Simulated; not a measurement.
# TeWSe (model structure): what the settings do to the optical spectrum

Settings are changed, step by step, from a base run on TeWSe (model structure). The cell was made here by substitution or stacking, whether or not such a phase is known.

Calculated with an electronic-structure code; DFT, PBE, plane-wave PAW, default files, scalar-relativistic, independent-particle optical response without local fields.

## Step 1: Starting point

The cell holds 3 atoms: 1 W, 1 Te and 1 Se. Cell: a = 3.429 Å, b = 3.429 Å, c = 30.708 Å, α = 90.0°, β = 90.0°, γ = 120.0°. The Te of the upper face replaced by Se in a single layer of Te2W. Vacuum lies along c. The height across the vacuum is the one that the program set for its solve, not the one typed.

Coordinates:

```cif
data_structure
_symmetry_space_group_name_H-M 'P 1'
_symmetry_Int_Tables_number 1
_cell_length_a 3.4289
_cell_length_b 3.4289
_cell_length_c 30.7078
_cell_angle_alpha 90.000
_cell_angle_beta 90.000
_cell_angle_gamma 120.000
_cell_volume 312.67
loop_
_atom_site_label
_atom_site_type_symbol
_atom_site_fract_x
_atom_site_fract_y
_atom_site_fract_z
_atom_site_occupancy
W1 W 0.66667 0.33333 0.31892 1
Te2 Te 0.00000 0.00000 0.26268 1
Se3 Se 0.00000 0.00000 0.37516 1
```

## Step 2: Relaxation

Spectra hang on bond lengths, so the cell is first brought to its minimum.

This step: DFT, PBE, plane-wave PAW, default files, scalar-relativistic, relaxation.

File input.yaml:

```yaml
crystal:
  lattice:
    - [3.42890191, 0.0, 0.0]
    - [-1.71445096, 2.96951616, 0.0]
    - [0.0, 0.0, 19.58657358]
  atoms:
    - { symbol: W, position: [0.66666667, 0.33333333, 0.5] }
    - { symbol: Te, position: [0.0, 0.0, 0.41182941] }
    - { symbol: Se, position: [0.0, 0.0, 0.58817059] }
  periodic: [true, true, false]
kpoints:
  mp_grid: { grid: [8, 8, 1] }
scf:
  occupations: { method: fermi_dirac, width: 0.05 }
hamiltonian:
  xc: pbe
  pseudopotentials: { kind: paw }
output:
  forces: true
  stress: true
relax:
  f_tol: 0.02
  max_steps: 50
  cell: {}
```

On the command line:

```
dft run input.yaml --threads 4 --pin off --max-ram 8192MiB --backend cpu --events-out ev --progress --plain --runs-dir out
```

Numbers of over 12 decimals in the logs are rounded to 6 here.

The log of the run:

```text
[...]
cell:  # Å, volume = 314.2129 Å³
    - [3.437336, 2.8938520920458438e-9, 0]
    - [-1.718668, 2.976821, 0]
    - [0, 0, 30.707839]
  atoms:
    - { symbol: W, position: [0.666667, 0.333333, 0.321620] }
    - { symbol: Te, position: [2.0559685587593038e-17, -6.167905696957429e-17, 0.260640] }
    - { symbol: Se, position: [2.0559685587593038e-17, -6.167905696957429e-17, 0.374495] }
[key lines of the parts left out:]
SCF converged after 8 iterations
Free energy (F): -22834.706123 eV
Fermi energy:    -4.243200 eV
P = ½ c Tr σ = -0.0026 N/m
```

Run time: 18 s. Hardware: 4 threads of Intel Xeon Platinum 8259CL at 2.50GHz (Skylake/Cascade Lake), shared host; peak memory 0.7 GiB.

With the open boundary the program solves in a cell lengthened to 30.7 Å along the normal; volumes below are of that cell.

Step by step:

```csv
step,energy less that of the first step (eV),largest force component (eV/Å),volume (Å³)
1,0.0000,3.3019,312.67
2,0.1135,3.4396,314.77
3,-0.1990,0.5620,315.23
4,-0.2113,0.1511,315.93
5,-0.2124,0.0513,313.76
6,-0.2125,0.0004,314.21
7*,-0.2125,0.0004,314.21
```

Relaxation steps marked * repeat the geometry before them on a plane-wave basis chosen anew for their cell, so energy and pressure can jump there. Relaxation step 2 was tried and not accepted.

Forces are held to the 6 operations that the run works with; a distortion that breaks them can't arise in this run.

```csv
cell as run,before,after,change
a (Å),3.429,3.437,+0.2 %
b (Å),3.429,3.437,+0.2 %
```

The atoms that moved most (Å, along periodic axes as changes of fractional coordinates times the final cell, across vacuum about the mean position):

```
atom     dx     dy      dz  length
  W1  0.000  0.000   0.083   0.083
 Te2  0.000  0.000  -0.063   0.063
 Se3  0.000  0.000  -0.020   0.020
```

Final coordinates:

```cif
data_structure
_symmetry_space_group_name_H-M 'P 1'
_symmetry_Int_Tables_number 1
_cell_length_a 3.4373
_cell_length_b 3.4373
_cell_length_c 30.7078
_cell_angle_alpha 90.000
_cell_angle_beta 90.000
_cell_angle_gamma 120.000
_cell_volume 314.21
loop_
_atom_site_label
_atom_site_type_symbol
_atom_site_fract_x
_atom_site_fract_y
_atom_site_fract_z
_atom_site_occupancy
W1 W 0.66667 0.33333 0.32162 1
Te2 Te 0.00000 0.00000 0.26064 1
Se3 Se 0.00000 0.00000 0.37449 1
```

The relaxation ends with a largest force component of 3.8e-4 eV/Å.

## Step 3: Spectrum

The spectrum is a sum over vertical transitions between filled and empty bands at the fixed density, so many empty bands are needed.

This step: DFT, PBE, plane-wave PAW, default files, scalar-relativistic, independent-particle optical response without local fields.

File input.yaml:

```yaml
crystal:
  lattice:
    - [3.4373363471, 2.9e-09, 0.0]
    - [-1.7186681761, 2.9768205965, 0.0]
    - [0.0, 0.0, 30.7078389945]
  atoms:
    - { symbol: W, position: [0.6666666667, 0.3333333333, 0.3216197213] }
    - { symbol: Te, position: [0.0, 0.0, 0.2606399228] }
    - { symbol: Se, position: [0.0, 0.0, 0.3744947656] }
  periodic: [true, true, false]
kpoints:
  mp_grid: { grid: [8, 8, 1] }
scf:
  occupations: { method: fixed }
hamiltonian:
  xc: pbe
  pseudopotentials: { kind: paw }
output:
  optics:
    e_range: [0, 15]
    de: 0.05
    sigma: 0.15
    nscf_kmesh: { grid: [21, 21, 1] }
    bands: { spectra_wanted_up_to: 15 }
```

The log of the run:

```text
[...]
Crystal: 3 atoms, lattice volume = 314.213 Å³
Basis set: ecut = 420 eV, 6091 PW (Γ)
Bands: 28, of which v1, the nominal top of the filled ones, is band 23 counted from 1 (22 counted from 0)
[...]
k-points: 10 of 64 (time reversal used)
[...]
SCF 1 converged in 13 iterations: F = -22834.706124 eV  dr2 = 7.00e-13
[...]
SCF converged after 13 iterations
Free energy (F): -22834.706124 eV
[...]
Fermi energy:    -5.043883 eV
[...]
(head of the table of spectra)
# eps_inf(xx yy zz) = 4.685645 4.685645 2.859961
# eps_inf_bands = all
# eps_inf_summed_bands(xx yy zz) = 4.666714 4.666714 2.842241
# eps_inf_completed(xx yy zz) = 4.685645 4.685645 2.859961
# k_sum = mesh_cells
# eps2_relative_error = 0.0096
# eps_inf_relative_error = 0.0038
# f_sum_n_eff(xx yy zz) = 26.513752 26.513752 26.678061 of n_electrons = 46.000000
# f_sum_n_eff_momentum_only(xx yy zz) = 20.219519 20.219519 20.370420
# n_bands = 84
# n_bands_set_by = photon_energy
# valid_up_to_ev = 22.523005
# evaluated_top_ev = 98.550000
# all_electron_strengths = true
# band_completion = completed
# lanczos_steps = 7
# wanted_up_to_ev = 15.000000
# change_inside_cells = 0.0004 (estimated)
```

The job ended after 86 s (4 threads; peak memory 1.7 GiB).

Numbers from this step:

- static polarisability along x: 9.006 Å
- onset (0.5 % absorbance, or the direct gap if higher): 1.350 eV
- strongest absorbance peak: 3.756 eV
- peak absorbance: 21.45 %
- least direct gap on the mesh: 1.350 eV
- bands summed: 84
- spectra valid up to: 22.52 eV
- program's estimate of the k-sum error in Im epsilon: 0.96 %
- electrons in the f-sum: 26.51

The absorbance of the free sheet, E ∥ x or y has structure finer than the step of the table below, so its rows give means over 0.25 eV, whole bins alone (the curve runs from 0 to 15 eV). Peaks (eV: height): 2.150: 13.9, 3.050: 20.6, 3.750: 21.4, 4.500: 19.5, 5.650: 18.7, 9.150: 14.4.

Absorbance of the free sheet, E ∥ x or y against photon energy; means over each step:

```
photon energy (eV)  absorbance of the free sheet, E ∥ x or y (%)
              0.75                                             0
              1.00                                        0.0146
              1.25                                          1.00
              1.50                                          3.74
              1.75                                          4.85
              2.00                                          10.4
              2.25                                          13.3
              2.50                                          11.5
              2.75                                          14.9
              3.00                                          19.6
              3.25                                          17.9
              3.50                                          19.8
              3.75                                          21.1
              4.00                                          17.1
              4.25                                          15.2
              4.50                                          18.9
              4.75                                          18.3
              5.00                                          15.7
              5.25                                          14.3
              5.50                                          16.3
              5.75                                          18.0
              6.00                                          17.6
              6.25                                          10.7
              6.50                                          8.53
              6.75                                          9.72
              7.00                                          10.4
              7.25                                          10.6
              7.50                                          8.88
              7.75                                          9.77
              8.00                                          10.5
              8.25                                          11.9
              8.50                                          12.0
              8.75                                          11.8
              9.00                                          13.4
              9.25                                          14.2
              9.50                                          13.1
              9.75                                          12.6
             10.00                                          12.5
             10.25                                          11.8
             10.50                                          11.3
             10.75                                          9.98
             11.00                                          9.47
             11.25                                          9.32
             11.50                                          9.23
             11.75                                          8.72
             12.00                                          7.95
             12.25                                          7.28
             12.50                                          6.99
             12.75                                          7.44
             13.00                                          7.76
             13.25                                          6.70
             13.50                                          6.11
             13.75                                          5.78
             14.00                                          5.51
             14.25                                          5.87
             14.50                                          5.96
             14.75                                          5.58
```

## Step 4: Sum at the mesh points, 19×19×1

Without k·p interpolation the sum runs over the mesh points alone, as most programs do it; it is cheaper and noisier.

Edit input.yaml of step 3 so:

```diff
@@ -22,3 +22,4 @@
     sigma: 0.15
-    nscf_kmesh: { grid: [21, 21, 1] }
+    nscf_kmesh: { grid: [19, 19, 1] }
+    kdotp_interpolation: "off"
     bands: { spectra_wanted_up_to: 15 }
```

The log of the run:

```text
[...]
Crystal: 3 atoms, lattice volume = 314.213 Å³
Basis set: ecut = 420 eV, 6091 PW (Γ)
Bands: 28, of which v1, the nominal top of the filled ones, is band 23 counted from 1 (22 counted from 0)
[...]
k-points: 10 of 64 (time reversal used)
[...]
SCF 1 converged in 13 iterations: F = -22834.706124 eV  dr2 = 7.00e-13
[...]
SCF converged after 13 iterations
Free energy (F): -22834.706124 eV
[...]
Fermi energy:    -5.043883 eV
[...]
(head of the table of spectra)
# eps_inf(xx yy zz) = 4.685461 4.685461 2.859972
# eps_inf_bands = all
# eps_inf_summed_bands(xx yy zz) = 4.666517 4.666517 2.842250
# eps_inf_completed(xx yy zz) = 4.685461 4.685461 2.859972
# k_sum = mesh_points (output.optics.kdotp_interpolation: off)
# eps_inf_relative_error = 0.0014
# f_sum_n_eff(xx yy zz) = 26.515696 26.515696 26.682733 of n_electrons = 46.000000
# f_sum_n_eff_momentum_only(xx yy zz) = 20.219856 20.219856 20.370472
# n_bands = 84
# n_bands_set_by = photon_energy
# valid_up_to_ev = 22.533779
# evaluated_top_ev = 98.500000
# all_electron_strengths = true
# band_completion = completed
# lanczos_steps = 6
# wanted_up_to_ev = 15.000000
```

It took 47 s on 4 threads; peak memory 1.4 GiB.

Read-outs, printed or worked out from the files:

- least direct gap on the mesh: 1.423 eV
- spectra valid up to: 22.53 eV
- electrons in the f-sum: 26.52

The sum runs over mesh points 0.11 Å⁻¹ apart with no interpolation, so peaks are partly noise of the mesh and static values carry its error.

The absorbance of the free sheet has structure finer than the step of the table below, so its rows give means over 0.5 eV, whole bins alone (the curve runs from 0 to 15 eV). Peaks (eV: height): base run 2.15: 13.9, 3.05: 20.6, 3.75: 21.4, 4.50: 19.5, 5.65: 18.7, 9.15: 14.4; sum at the mesh points, 19×19×1 2.15: 14.1, 3.05: 20.6, 3.50: 21.4, 4.50: 19.0, 5.65: 18.8, 7.25: 11.3, 9.15: 14.2.

The runs together. The absorbance of the free sheet by photon energy; means over each step:

```csv
photon energy (eV),base run (%),"sum at the mesh points, 19×19×1 (%)"
0.5,0,0
1.0,0.0905,0.0714
1.5,3.38,3.35
2.0,9.99,10.1
2.5,12.3,12.2
3.0,18.5,18.5
3.5,19.5,19.5
4.0,17.4,17.6
4.5,18.1,18.0
5.0,16.0,16.0
5.5,16.3,16.4
6.0,16.4,16.4
6.5,8.80,8.78
7.0,10.4,10.4
7.5,9.43,9.31
8.0,10.7,10.8
8.5,12.0,11.9
9.0,13.3,13.2
9.5,13.2,13.4
10.0,12.4,12.2
10.5,11.1,11.2
11.0,9.50,9.29
11.5,9.16,9.41
12.0,7.94,7.81
12.5,7.11,7.09
13.0,7.53,7.64
13.5,6.12,6.08
14.0,5.62,5.56
14.5,5.86,5.93
```

The static polarisability stays at 9.01 Å and the least direct gap goes from 1.35 to 1.42 eV, in 55 % of the base run's time.

## Step 5: Norm-conserving files

Norm-conserving potentials need a higher cutoff and treat the core region otherwise than PAW, so they check the potentials.

This step: DFT, PBE, plane waves, norm-conserving files, scalar-relativistic, independent-particle optical response without local fields.

Edit input.yaml of step 4 so:

```diff
@@ -16,3 +16,3 @@
   xc: pbe
-  pseudopotentials: { kind: paw }
+  pseudopotentials: { kind: nc }
 output:
@@ -22,4 +22,3 @@
     sigma: 0.15
-    nscf_kmesh: { grid: [19, 19, 1] }
-    kdotp_interpolation: "off"
+    nscf_kmesh: { grid: [21, 21, 1] }
     bands: { spectra_wanted_up_to: 15 }
```

The log of the run:

```text
[...]
Crystal: 3 atoms, lattice volume = 314.213 Å³
Basis set: ecut = 1170.089609 eV, 28791 PW (Γ)
Bands: 28, of which v1, the nominal top of the filled ones, is band 23 counted from 1 (22 counted from 0)
[...]
k-points: 10 of 64 (time reversal used)
[...]
SCF 1 converged in 10 iterations: F = -8327.395598 eV  dr2 = 7.18e-9
[...]
SCF converged after 10 iterations
Free energy (F): -8327.395598 eV
[...]
Fermi energy:    -5.050943 eV
[...]
(head of the table of spectra)
# eps_inf(xx yy zz) = 4.694392 4.694392 2.865445
# eps_inf_bands = all
# eps_inf_summed_bands(xx yy zz) = 4.672282 4.672282 2.844554
# eps_inf_completed(xx yy zz) = 4.694392 4.694392 2.865445
# k_sum = mesh_cells
# eps2_relative_error = 0.0097
# eps_inf_relative_error = 0.0039
# f_sum_n_eff(xx yy zz) = 27.429027 27.429027 27.578421 of n_electrons = 46.000000
# f_sum_n_eff_momentum_only(xx yy zz) = 26.506496 26.506496 26.594297
# n_bands = 85
# n_bands_set_by = photon_energy
# valid_up_to_ev = 22.699454
# evaluated_top_ev = 99.200000
# band_completion = completed
# lanczos_steps = 11
# wanted_up_to_ev = 15.000000
# change_inside_cells = 0.0004 (estimated)
```

Wall time 6.1 min (4 threads); peak memory 5.6 GiB; 23 min of CPU time.

This step gave:

- static polarisability along x: 9.028 Å
- onset (0.5 % absorbance, or the direct gap if higher): 1.349 eV
- strongest absorbance peak: 3.751 eV
- peak absorbance: 21.50 %
- least direct gap on the mesh: 1.349 eV
- bands summed: 85
- spectra valid up to: 22.70 eV
- program's estimate of the k-sum error in Im epsilon: 0.97 %
- electrons in the f-sum: 27.43

The absorbance of the free sheet has structure finer than the step of the table below, so its rows give means over 0.5 eV, whole bins alone (the curve runs from 0 to 15 eV). Peaks (eV: height): base run 2.15: 13.9, 3.05: 20.6, 3.75: 21.4, 4.50: 19.5, 5.65: 18.7, 9.15: 14.4; norm-conserving files 2.15: 13.9, 3.05: 20.6, 3.75: 21.5, 4.50: 19.5, 5.65: 18.7, 9.15: 14.5.

The runs together. Table of absorbance of the free sheet by photon energy; means over each step:

```
photon energy (eV)  base run (%)  norm-conserving files (%)
               0.5             0                          0
               1.0        0.0905                     0.0927
               1.5          3.38                       3.38
               2.0          9.99                       10.0
               2.5          12.3                       12.3
               3.0          18.5                       18.5
               3.5          19.5                       19.5
               4.0          17.4                       17.4
               4.5          18.1                       18.1
               5.0          16.0                       15.9
               5.5          16.3                       16.3
               6.0          16.4                       16.3
               6.5          8.80                       8.81
               7.0          10.4                       10.4
               7.5          9.43                       9.47
               8.0          10.7                       10.7
               8.5          12.0                       11.9
               9.0          13.3                       13.2
               9.5          13.2                       13.2
              10.0          12.4                       12.4
              10.5          11.1                       11.1
              11.0          9.50                       9.46
              11.5          9.16                       9.07
              12.0          7.94                       7.91
              12.5          7.11                       7.03
              13.0          7.53                       7.50
              13.5          6.12                       6.05
              14.0          5.62                       5.56
              14.5          5.86                       5.80
```

The static polarisability goes from 9.01 to 9.03 Å, the least direct gap stays at 1.35 eV, the onset stays at 1.35 eV and the strongest peak hardly moves (3.756 to 3.751 eV), at 4.2 times the base run's time.

## Step 6: The ladder

Times are for 4 threads of Intel Xeon Platinum 8259CL at 2.50GHz (Skylake/Cascade Lake), shared host. Results by setting:

```csv
no.,run,least direct gap on the mesh (eV),static polarisability along x (Å),time,memory (GiB)
1,spectrum,1.350,9.006,86 s,1.7
2,"sum at the mesh points, 19×19×1 (k not converged)",1.423,9.006,47 s,1.4
3,norm-conserving files,1.349,9.028,6.1 min,5.6
```

## Step 7: Results

| Item | Value |
| --- | --- |
| static polarisability along x | 9.01 Å |
| onset (0.5 % absorbance, or the direct gap if higher) | 1.35 eV |
| strongest absorbance peak | 3.76 eV |
| peak absorbance | 21.4 % |

In words: The static polarisability changes by under 1 % in “norm-conserving files” and “sum at the mesh points, 19×19×1”. Lines 0.15 eV wide carry a tail of absorption under the direct gap, past the threshold already at 1.22 eV. Across the runs of step 6 the least direct gap on the mesh runs from 1.35 eV (norm-conserving files) to 1.42 eV (sum at the mesh points, 19×19×1 (k not converged)), while the wall time spans a factor of 7.7. Excitons and phonon-assisted transitions are missing, and so are local fields; PBE gaps are as a rule too small, which pulls the onset down and the polarisability up. In the base run ε includes the program's bounded estimate of what the bands above those summed add. Spin-orbit coupling is left out although heavy atoms are present. In the base run the cell is 30.7 Å high, and the in-plane polarisability is (ε − 1) times that height over 4π; a run in another cell uses its own height.

[Logs are printed without paths, hosts, clocks, repeated set-up lines and the standing remarks that a program may print on its own settings, such as how far it seeks lower states.]

[Hosts, paths, dates, database ids (printed as entryN), source tags and the programs' standing remarks are cut or masked in the printed files.]
